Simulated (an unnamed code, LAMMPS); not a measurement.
**Molecular dynamics of a frame of liquid 54SiO2-46MgO (mol %) from 1800 K, run at 900 K (61 atoms)**

Aim: follow a frame of liquid 54SiO2-46MgO (mol %) from 1800 K, run at 900 K (61 atoms) for a short time with forces from DFT, then look at structure and electrons in the last frame.

Method: Kohn-Sham DFT, revPBE, PAW (set soft_2), plane waves, in the unnamed code.

### 1. The structure

The cell holds 61 atoms: 13 Si, 11 Mg and 37 O. Its edges and angles: a = 9.545 Å, b = 9.545 Å, c = 9.545 Å, α = 90.0°, β = 90.0°, γ = 90.0°. 61 atoms (13 Si, 11 Mg, 37 O) placed at random at 2.48 g/cm³, melted at 4000 K for 10 ps at fixed volume with the Morse and Coulomb pair potential with partial charges (Pedone, Malavasi, Menziani, Cormack and Segre, J. Phys. Chem. B 110, 11780 (2006)). Snapshot at the end of a hold of 10 ps at 1800 K and zero pressure.

What the set-up can't give: The network of bonds at the start is that of the classical potential that made the cell. The cell was made at 1800 K but the dynamics is set to 900 K: the trajectory isn't one at 1800 K. Sampling is at Γ alone, for a cell whose shortest periodic width is 10 Å.

### 2. The classical run that made the cell

A classical potential makes the cell.

This step: classical MD, Morse and Coulomb pair potential with partial charges (Pedone, Malavasi, Menziani, Cormack and Segre, J. Phys. Chem. B 110, 11780 (2006)) (LAMMPS 22 Jul 2025 - Update 4).

in.lmp

```
# melt-quench of Si13Mg11O37
units metal
atom_style charge
boundary p p p
region box block 0 9.3605 0 9.3605 0 9.3605
create_box 3 box
mass 1 28.0850   # Si
mass 2 24.3050   # Mg
mass 3 15.9990   # O
create_atoms 1 random 13 458202 NULL overlap 1.5 maxtry 2000
create_atoms 2 random 11 458209 NULL overlap 1.5 maxtry 2000
create_atoms 3 random 37 458216 NULL overlap 1.5 maxtry 2000
pair_style hybrid/overlay pedone 5.5 coul/long 8.0
pair_coeff * * coul/long
pair_coeff 1 3 pedone 0.340554 2.006700 2.100000 1   # Si-O
pair_coeff 2 3 pedone 0.038908 2.281000 2.586153 5   # Mg-O
pair_coeff 3 3 pedone 0.042395 1.379316 3.618701 22   # O-O
set type 1 charge 2.4
set type 2 charge 1.2
set type 3 charge -1.2
kspace_style pppm 1.0e-4
neigh_modify delay 0 every 1 check yes
thermo_style custom step time temp pe press density
thermo_modify norm yes
timestep 0.002
thermo 100
min_style cg
minimize 1e-4 1e-4 200 2000
reset_timestep 0
velocity all create 4000 458203 mom yes dist gaussian
fix lim all nve/limit 0.05
fix lan all langevin 4000 4000 0.2 458204 zero yes
thermo 500
run 1000 post no
# [... 14 lines left out ...]
compute msd all msd com yes
thermo 1250
fix md all npt temp 1800 1800 0.2 iso 0 0 2
run 5000 post no
print "== T1800: mean square displacement over the hold $(c_msd[4]:%.2f) A^2"
unfix md
uncompute msd
write_dump all custom T1800.dump id type xs ys zs modify sort id
```

Started as:

```bash
$ lmp -in in.lmp -log none -nocite
```

Numbers of over 12 decimals in the logs are rounded to 6 here.

What it wrote:

```text
LAMMPS (22 Jul 2025 - Update 4)
Created orthogonal box = (0 0 0) to (9.3605 9.3605 9.3605)
Created 13 atoms
Created 11 atoms
Created 37 atoms
PPPM initialization ...
  G vector (1/distance) = 0.37966801
  grid = 10 10 10
  estimated relative force accuracy = 6.3412883e-05
   Step          Time           Temp          PotEng         Press         Density
         0   0              0             -6.453414       429856.62      2.4790392
        75   0.15           0             -14.145915      2585.5906      2.4790392
Minimization stats:
  Stopping criterion = energy tolerance
  Energy initial, next-to-last, final =
     -6.45341395509913   -14.145494126155  -14.1459152144185
  Force two-norm initial, final = 191.03515 1.3691363
  Iterations, force evaluations = 75 104
   Step          Time           Temp          PotEng         Press         Density
         0   0              4000          -14.145915      42987.123      2.4790392
       500   1              2211.4698     -13.981521      10960.394      2.4790392
      1000   2              2028.3551     -13.933667      18377.189      2.4790392
   Step          Time           Temp          PotEng         Press         Density
      1000   2              2028.3551     -13.933667      18377.189      2.4790392
      1666   3.332          3909.5561     -13.420243      65337.848      2.4790392
      2499   4.998          4251.6767     -13.568129      53919.621      2.4790392
      3332   6.664          4304.8287     -13.62735       6415.7024      2.4790392
      4165   8.33           3874.5739     -13.535336      36018.156      2.4790392
      4998   9.996          4738.7863     -13.612349      30632.513      2.4790392
      5831   11.662         4065.0362     -13.526996      27549.208      2.4790392
[... 1 line left out ...]
   Step          Time           Temp          PotEng         Press         Density
[... 5 lines left out ...]
   Step          Time           Temp          PotEng         Press         Density
[... 4 lines left out ...]
   Step          Time           Temp          PotEng         Press         Density
[... 2 lines left out ...]
     17500   35             2037.2088     -13.952273     -22675.154      2.37284
     18750   37.5           1696.391      -13.988486      25857.024      2.4915923
     20000   40             1948.6954     -13.921743     -23404.652      2.3185491
     21000   42             1917.0068     -13.976677     -34800.342      2.3376824
== T1800: mean square displacement over the hold 2.57 A^2
```

### 3. Single point at the start

A single point comes first, to see the forces before anything moves.

input.yaml

```yaml
crystal:
  lattice:
    - [9.54549, 0.0, 0.0]
    - [0.0, 9.54549, 0.0]
    - [0.0, 0.0, 9.54549]
  atoms:
    - { symbol: Si, position: [0.79013, 0.91674, 0.71965] }
    - { symbol: Si, position: [0.48276, 0.22589, 0.50117] }
    - { symbol: Si, position: [0.81597, 0.16125, 0.47771] }
    - { symbol: Si, position: [0.47719, 0.57956, 0.88851] }
    - { symbol: Si, position: [0.02078, 0.86282, 0.00132] }
    - { symbol: Si, position: [0.63083, 0.55226, 0.1502] }
    - { symbol: Si, position: [0.84854, 0.69, 0.47926] }
    - { symbol: Si, position: [0.86675, 0.26959, 0.89981] }
    - { symbol: Si, position: [0.28743, 0.85612, 0.47479] }
    - { symbol: Si, position: [0.93339, 0.56053, 0.0818] }
    - { symbol: Si, position: [0.09107, 0.33741, 0.32093] }
    - { symbol: Si, position: [0.16692, 0.56057, 0.52853] }
    - { symbol: Si, position: [0.80037, 0.93986, 0.23678] }
    - { symbol: Mg, position: [0.14358, 0.43581, 0.86485] }
    - { symbol: Mg, position: [0.16588, 0.02337, 0.2088] }
    - { symbol: Mg, position: [0.43675, 0.88998, 0.79191] }
    - { symbol: Mg, position: [0.46849, 0.57151, 0.44756] }
    - { symbol: Mg, position: [0.12974, 0.12838, 0.64541] }
    - { symbol: Mg, position: [0.66871, 0.1954, 0.17304] }
    - { symbol: Mg, position: [0.49502, 0.26784, 0.80389] }
    - { symbol: Mg, position: [0.37568, 0.74758, 0.13436] }
    - { symbol: Mg, position: [0.59425, 0.00511, 0.97767] }
    - { symbol: Mg, position: [0.38182, 0.23728, 0.18144] }
    - { symbol: Mg, position: [0.66446, 0.44812, 0.63979] }
    - { symbol: O, position: [0.4595, 0.38615, 0.48658] }
    - { symbol: O, position: [0.44234, 0.14527, 0.36744] }
    - { symbol: O, position: [0.76763, 0.09414, 0.31462] }
    - { symbol: O, position: [0.16198, 0.51739, 0.68029] }
    - { symbol: O, position: [0.02994, 0.45562, 0.21421] }
    - { symbol: O, position: [0.6112, 0.56054, 0.98584] }
    - { symbol: O, position: [0.00292, 0.2452, 0.80228] }
    - { symbol: O, position: [0.7947, 0.59685, 0.16026] }
    - { symbol: O, position: [0.67742, 0.22676, 0.53551] }
    - { symbol: O, position: [0.01275, 0.65329, 0.45319] }
    - { symbol: O, position: [0.58709, 0.36572, 0.18026] }
    - { symbol: O, position: [0.18171, 0.42316, 0.43725] }
    - { symbol: O, position: [0.90945, 0.91382, 0.86124] }
    - { symbol: O, position: [0.51421, 0.6343, 0.22684] }
    - { symbol: O, position: [0.92537, 0.44226, 0.97919] }
    - { symbol: O, position: [0.34253, 0.46605, 0.96878] }
    - { symbol: O, position: [0.15956, 0.22218, 0.23305] }
    - { symbol: O, position: [0.1715, 0.90382, 0.0127] }
    - { symbol: O, position: [0.31083, 0.88841, 0.28578] }
    - { symbol: O, position: [0.52061, 0.53972, 0.73086] }
    - { symbol: O, position: [0.73415, 0.58105, 0.47931] }
    - { symbol: O, position: [0.94615, 0.95296, 0.1467] }
    - { symbol: O, position: [0.83165, 0.82245, 0.36493] }
    - { symbol: O, position: [0.8295, 0.77073, 0.62413] }
    - { symbol: O, position: [0.75156, 0.32842, 0.78108] }
    - { symbol: O, position: [0.28182, 0.67025, 0.46185] }
    - { symbol: O, position: [0.0118, 0.70468, 0.03734] }
    - { symbol: O, position: [0.16879, 0.94207, 0.49777] }
    - { symbol: O, position: [0.85616, 0.03354, 0.60295] }
    - { symbol: O, position: [0.39365, 0.183, 0.66542] }
    - { symbol: O, position: [0.94741, 0.25192, 0.41498] }
    - { symbol: O, position: [0.67462, 0.90189, 0.13884] }
    - { symbol: O, position: [0.77765, 0.1784, 0.9926] }
    - { symbol: O, position: [0.41205, 0.8547, 0.58916] }
    - { symbol: O, position: [0.63546, 0.90963, 0.79549] }
    - { symbol: O, position: [0.46183, 0.15405, 0.9665] }
    - { symbol: O, position: [0.43236, 0.73658, 0.91574] }
kpoints:
  mp_grid: { grid: [1, 1, 1] }
hamiltonian:
  xc: revpbe
scf:
  occupations: { method: fermi_dirac, width: 0.078 }
output:
  forces: true
```

Started as:

```bash
$ dft run input.yaml --threads 4 --pin off --max-ram 8192MiB --backend cpu --events-out ev --progress --plain --runs-dir out
```

What it wrote:

```text
Engine: dft, aarch64-unknown-linux-gnu
Pseudopotentials: kind: paw
Pseudopotential: Si, paw, valence charge 4, recommended cutoff 420 eV (normal), Si.paw
Pseudopotential: Mg, paw, valence charge 10, recommended cutoff 420 eV (normal), Mg.paw
Pseudopotential: O, paw, valence charge 6, recommended cutoff 420 eV (normal), O.paw
[... 5 lines on functional and potentials left out ...]
Crystal: 61 atoms, lattice volume = 869.750 Å³
Basis set: ecut = 420 eV, 17071 PW (Γ), exchange–correlation on 128×128×128 points (8 copies of the dense FFT grid, shifted against one another)
Bands: 253, of which v1, the nominal top of the filled ones, is band 192 counted from 1 (191 counted from 0)
Symmetry: 1 space group operations
Space group: P1 (ITA 1), of the structure as read, at distance tolerance 9.5e-5 Å
k-points: 1
[... 10 lines on functional and potentials left out ...]
Initial density: superposition of atomic densities (neutral atoms: chi_scale 0, normalization atom), corrected by the library's trained network
Initial wavefunctions: pseudopotential atomic-orbital guess
Functional: x = revpbe(κ = 1.245, μ = 0.219515), c = pbe(β = 0.066725)
SCF iter   1: F=—  HF=-50571.457808 eV  |F-HF|=—  |Δ(HF+E_count)|=         —  Δρ=4.37e-3  dr2=1.96e-1  ethr=1.77e-3  ⟨swp⟩=5.0  Hψ=1052  notcnv=0  defer=52
preconditioner: auto → Resta (q_TF=auto, 2.381 Å⁻¹)  ε∞=3.2  [insulator: Δε(μ)=2.278 eV  Ē_g=14.711 eV  σ=0.078 eV  W_gap=1.00  n_scr=202 (ndim 8)  ℏωp=21.7 eV  f_vac=0.153  D(μ)=0.00/eV (n_scr^D=0)  ε∞_Penn≈3.2]
SCF iter   2: F=—  HF=-50571.437435 eV  |F-HF|=—  |Δ(HF+E_count)|=   2.04e-2  Δρ=2.31e-3  dr2=3.56e-2  ethr=5.10e-5  ⟨swp⟩=2.0  Hψ=437  notcnv=0  defer=52
SCF iter   3: F=—  HF=-50571.440229 eV  |F-HF|=—  |Δ(HF+E_count)|=   2.79e-3  Δρ=9.76e-4  dr2=1.24e-2  ethr=9.28e-6  ⟨swp⟩=2.0  Hψ=347  notcnv=0  defer=21
automatic band count: iteration 3 solves 222 bands in place of 253: the levels show a gap, and the empty bands left out lie too high to hold charge; the band table lists the bands solved (type scf.n_extra_bands for more)
SCF iter   4: F=—  HF=-50571.443404 eV  |F-HF|=—  |Δ(HF+E_count)|=   3.18e-3  Δρ=4.70e-4  dr2=1.82e-3  ethr=3.23e-6  ⟨swp⟩=2.0  Hψ=327  notcnv=0  defer=21
SCF iter   5: F=—  HF=-50571.443624 eV  |F-HF|=—  |Δ(HF+E_count)|=   2.19e-4  Δρ=1.97e-4  dr2=3.55e-4  ethr=4.75e-7  ⟨swp⟩=2.0  Hψ=318  notcnv=0  defer=21
SCF iter   6: F=—  HF=-50571.443937 eV  |F-HF|=—  |Δ(HF+E_count)|=   3.13e-4  Δρ=8.32e-5  dr2=6.45e-5  ethr=9.26e-8  ⟨swp⟩=2.0  Hψ=318  notcnv=0  defer=21
SCF iter   7: F=—  HF=-50571.445538 eV  |F-HF|=—  |Δ(HF+E_count)|=   1.60e-3  Δρ=3.51e-5  dr2=1.15e-5  ethr=1.68e-8  ⟨swp⟩=2.0  Hψ=410  notcnv=0  defer=21
SCF iter   8: F=—  HF=-50571.445552 eV  |F-HF|=—  |Δ(HF+E_count)|=   1.43e-5  Δρ=1.26e-5  dr2=1.75e-6  ethr=3.00e-9  ⟨swp⟩=2.0  Hψ=318  notcnv=0  defer=21
SCF iter   9: F=—  HF=-50571.445557 eV  |F-HF|=—  |Δ(HF+E_count)|=   4.33e-6  Δρ=1.12e-5  dr2=9.68e-7  ethr=4.56e-10  ⟨swp⟩=2.0  Hψ=349  notcnv=0  defer=21
SCF iter  10: F=-50571.445557 eV  HF=-50571.445557 eV  |F-HF|=1.32e-7  |Δ(HF+E_count)|=   1.90e-7  Δρ=2.86e-6  dr2=8.82e-8  ethr=2.60e-11  ⟨swp⟩=3.0  Hψ=895  notcnv=0
SCF 1 converged in 10 iterations: F = -50571.445557 eV  dr2 = 8.82e-8
  greatest PAW one-centre occupation: 1.000 electrons in one spin orbital (limit 2), on the Mg atom at site 18 (counted from 0), in its partial waves of l = 0
SCF converged after 10 iterations
Free energy (F): -50571.445557 eV
Harris-Foulkes:  -50571.445557 eV  (|F-HF|=1.32e-7)
Internal energy: -50571.445554 eV  (E = F + TS)
E sigma→0 (E₀):  -50571.445556 eV
Entropy (-TS):   -0.000003 eV (-0.000 meV/atom)
Fermi energy:    4.618942 eV
--- Per-component energies (eV) ---
  E_band       = -5110.852928
  E_kinetic    = 7988.842882
  E_local      = -38757.972252  (includes V_loc(G=0)·N_el)
  E_nonlocal   = 3107.788449
  E_hartree    = 14376.999693
  E_xc         = -3804.911701
  E_vxc        = -4539.357029  (∫ρ·V_xc dr)
  E_paw        = -15839.017882  (= ΣΔE_a)
  E_vpaw       = -1664.241476  (= ΣTr[D̂ρ^β])
  E_aug_tail   = 0.092499  (compensation charges beyond the density's cutoff)
  E_ewald      = -17642.246173
  E_core_change = -1.021070  (= ΣΔE_core)
  E_smearing   = -0.000003  (= −TS)
  E_closure    = -0.000000  (closes the sum)
  Σ components = -50571.445557   (vs F -50571.445557, Δ=0.00e0)
--- Forces (eV/Å), atoms counted from 1 ---
  atom   1  Si     2.84061049    -3.05995341     0.04986595
  atom   2  Si     0.21055284    -0.57058875     3.05144617
  atom   3  Si     1.33195050    -2.68233744    -0.65700723
  atom   4  Si    -2.34056782    -3.02962331     0.25227503
  atom   5  Si    -6.92626125     3.27494473    -1.59927501
  atom   6  Si     0.18786693    -5.15560703    -0.08566142
  atom   7  Si     3.15608849     3.98986374    -1.45238696
  atom   8  Si    -0.38343658     5.10222488    -4.86990181
  atom   9  Si     9.51365391    -6.04032491    -4.04590295
  atom  10  Si     2.34380986     0.54418204     5.83908004
  atom  11  Si    -4.48710601     3.72700499     1.25260435
  atom  12  Si    -4.16146433     3.97987871    -3.26431918
  atom  13  Si     1.16272992    -3.35426044     2.85051091
  atom  14  Mg     0.33028711     0.00926310    -0.19649431
[...]
atom  60  O     -0.29654732    -1.06159080     1.92274600
  atom  61  O     -1.68303258     2.40604524     1.56772368
  max |Σ_I F_I| component: 2.26e-4 eV/Å
```

It took 4.6 s on 4 threads of Arm Neoverse V2, shared host; peak memory 0.92 GiB.

Reading the cycles: dr2 is the Hartree energy of the density residual (eV), the measure of convergence; HF is the Harris–Foulkes estimate of the energy, which meets the free energy F at convergence.

The run gave:

```
free energy            : -50571.4456 eV
free energy per atom   : -829.0401 eV/atom
SCF cycles             : 10
r.m.s. force component : 2.489 eV/Å
longest force          : 13.34 eV/Å
Fermi energy           : 4.619 eV
```

The r.m.s. force component of 2.5 eV/Å sets the starting point.

Neighbours are counted within 2.16 Å (O-Si), 2.68 Å (O-Mg).

Length of the force by element and coordination:

```tsv
element	coordination	atoms	mean length of the force (eV/Å)	spread	least	most
Mg	all	11	1.92	0.897	0.384	3.29
Mg	3	5	1.82	0.995	0.727	3.29
Mg	4	5	1.89	0.830	0.384	2.51
Mg	5	1	2.55	0	2.55	2.55
O	all	37	3.23	2.32	0.395	13.3
O	2	19	3.33	2.71	0.668	13.3
O	3	18	3.11	1.81	0.395	7.17
Si	all	13	5.77	2.29	3.07	12.0
```

(Part 1 of 3 ends here.)

[Logs are printed without paths, hosts, clocks, repeated set-up lines and the standing remarks that a program may print on its own settings, such as how far it seeks lower states.]

[Hosts, paths, dates, database ids (printed as entryN), source tags and the programs' standing remarks are cut or masked in the printed files.]
